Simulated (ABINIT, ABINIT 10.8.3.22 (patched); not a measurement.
## KBr (Pm-3m): changed settings of a GW run in ABINIT

What do changed inputs do to GW on KBr (Pm-3m)?

Main program and level: ABINIT 10.8.3.22 (patched build); LDA and many-body steps on it, plane waves.

This is a report of a sequence of runs, with most program output left out.

**1. The structure**

The structure is cubic, space group Pm-3m (No. 221). Conventional cell: a = 4.043 Å, b = 4.043 Å, c = 4.043 Å, α = 90.00°, β = 90.00°, γ = 90.00°. Nearest to K lie 8 Br at 3.50 Å. Nearest to Br lie 8 K at 3.50 Å. Farther neighbours and most contacts between anions are not listed.

The cell and positions are those that the Materials Project relaxed with its own functionals (PBE, PBE+U or r2SCAN), kept fixed. This is not the form that KBr usually takes at ambient conditions.

**2. Screening, 2×2×2 mesh, 57 bands, screening to 122.5 eV**

This step: ABINIT 10.8.3.22 (patched build); RPA screening on LDA, plane waves, norm-conserving pseudopotentials.

The RPA dielectric matrix is built and inverted for each q.

run.abi

```
acell 3*1.0 Angstrom
rprim 
  4.043499000000 0.000000000000 0.000000000000
  0.000000000000 4.043499000000 0.000000000000
  0.000000000000 0.000000000000 4.043499000000
ntypat 2
znucl 19 35
natom 2
typat 1 2
xred 
  0.000000000000 0.000000000000 0.000000000000
  0.500000000000 0.500000000000 0.500000000000
pp_dirpath "pseudos"
pseudos "K.upf, Br.upf"
ecut 32
ngkpt 2 2 2
nshiftk 1
shiftk 0 0 0
kptopt 1
chksymbreak 0
istwfk *1
occopt 1
irdwfk 1
optdriver 3
nband 57
ecuteps 4.5
inclvkb 2
awtr 1
symchi 1
indata_prefix "in"
outdata_prefix "out"
tmpdata_prefix "tmp"
```

Launch:

```sh
abinit run.abi > log
```

It took 10 s on 1 MPI rank of Arm Neoverse N1, shared host; peak memory 0.15 GiB.

This step gave:

```
ε∞ with local fields, on this mesh, along the program's q direction : 3.604
the same without local fields                                       : 4.253
plasma frequency                                                    : 18.27 eV
plane waves in the screening matrix                                 : 203
```

Local fields lower ε∞ by 15 %. On a Γ-centred mesh this coarse the value itself is usually too large, while a short band sum pulls it down.

**3. Base**

The self-energy is evaluated for the states that the input lists, and the levels follow from it, in one-shot runs by the linearised quasiparticle equation.

This step: G0W0 on LDA, plane waves, norm-conserving pseudopotentials.

Changes to run.abi since step 2:

```diff
@@ -23,8 +23,17 @@
 irdwfk 1
-optdriver 3
+optdriver 4
 nband 57
+gwcalctyp 0
+ecutsigx 32
+symsigma 1
+nkptgw 2
+kptgw 
+  0.5000000000 0.5000000000 0.0000000000
+  0.0000000000 0.0000000000 0.0000000000
+bdgw 
+  6 10
+  6 11
 ecuteps 4.5
-inclvkb 2
-awtr 1
-symchi 1
+irdscr 1
+ppmodel 1
 indata_prefix "in"
```

Launch:

```sh
abinit run.abi > log
```

The job ended after 14 s (1 MPI rank; peak memory 0.17 GiB).

This step gave:

```
G0W0 gap on the points computed              : 5.811 eV
starting gap on the mesh                     : 3.473 eV
k of the valence top                         : 0.5, 0.5, 0
k of the conduction bottom                   : 0, 0, 0
Z at the valence top                         : 0.807
Z at the conduction bottom                   : 0.846
least direct G0W0 gap on the computed points : 6.106 eV
```

The gap on the mesh goes from 3.47 eV to 5.81 eV, a correction of +2.34 eV.

**4. Coulomb singularity**

Changes to run.abi since step 3:

```diff
@@ -38,2 +38,3 @@
 ppmodel 1
+gw_icutcoul 0
 indata_prefix "in"
```

Launch:

```sh
abinit run.abi > log
```

Wall time 14 s (1 MPI rank); peak memory 0.17 GiB.

This step gave:

```
G0W0 gap on the points computed              : 6.056 eV
starting gap on the mesh                     : 3.473 eV
k of the valence top                         : 0.5, 0.5, 0
k of the conduction bottom                   : 0, 0, 0
Z at the valence top                         : 0.812
Z at the conduction bottom                   : 0.844
least direct G0W0 gap on the computed points : 6.265 eV
```

Against G0W0 in ABINIT (2×2×2 mesh, 57 bands, screening to 122.5 eV, Godby-Needs plasmon pole), the gap moves by +0.245 eV.

**5. Side by side**

Times are wall times on 1 MPI rank of Arm Neoverse N1, shared host, good to a factor of about two. A run's time includes the screening step that it read.

```csv
run,mesh,bands,screening cutoff (eV),DFT gap (eV),gap on the mesh (eV),direct (eV),ε∞ used,time
base,2×2×2,57,122.5,3.473,5.811,6.106,3.60,25 s
Coulomb singularity,2×2×2,57,122.5,3.473,6.056,6.265,3.60,24 s
```

**6. Results**

```yaml
base: 5.811 eV
coulomb_singularity: 6.056 eV
known_limits: not at the basis limit; no spin-orbit coupling; coarse k mesh
```

Coulomb singularity: +0.245 eV against base (keys changed: gw_icutcoul). Bands and cutoff are finite, so the gap is not at the basis limit. The miss can reach some tenths of an eV and take either sign; the mesh is an error of its own. In the G0W0 runs levels were corrected at 2 k points alone, so a gap called «on the mesh» is the least over those, and an edge elsewhere would be missed. The 2×2×2 mesh is coarse for this cell, which bears on the long-range parts of exchange and screening. The many-body steps are scalar-relativistic: spin-orbit coupling is not in them.

[Paths, hosts, dates, memory and timing lines, banners, echoed tables and standing remarks are left out of the program output.]

[Logs are printed without paths, hosts, clocks, repeated set-up lines and the standing remarks that a program may print on its own settings, such as how far it seeks lower states.]

[Runs of the session that timed out or met a known fault of the program may be left out.]

[Hosts, paths, dates, database ids (printed as entryN), source tags and the programs' standing remarks are cut or masked in the printed files.]

[G0W0 gaps are taken among the corrected bands and points alone; a level outside them can change the order at an edge.]

[Where the unnamed code stands beside ABINIT at settings called matched, ABINIT's density can come from a denser mesh and the files from another edition; pairs whose starting gaps differed by over 0.03 eV were left out, so agreement reads better than it is.]
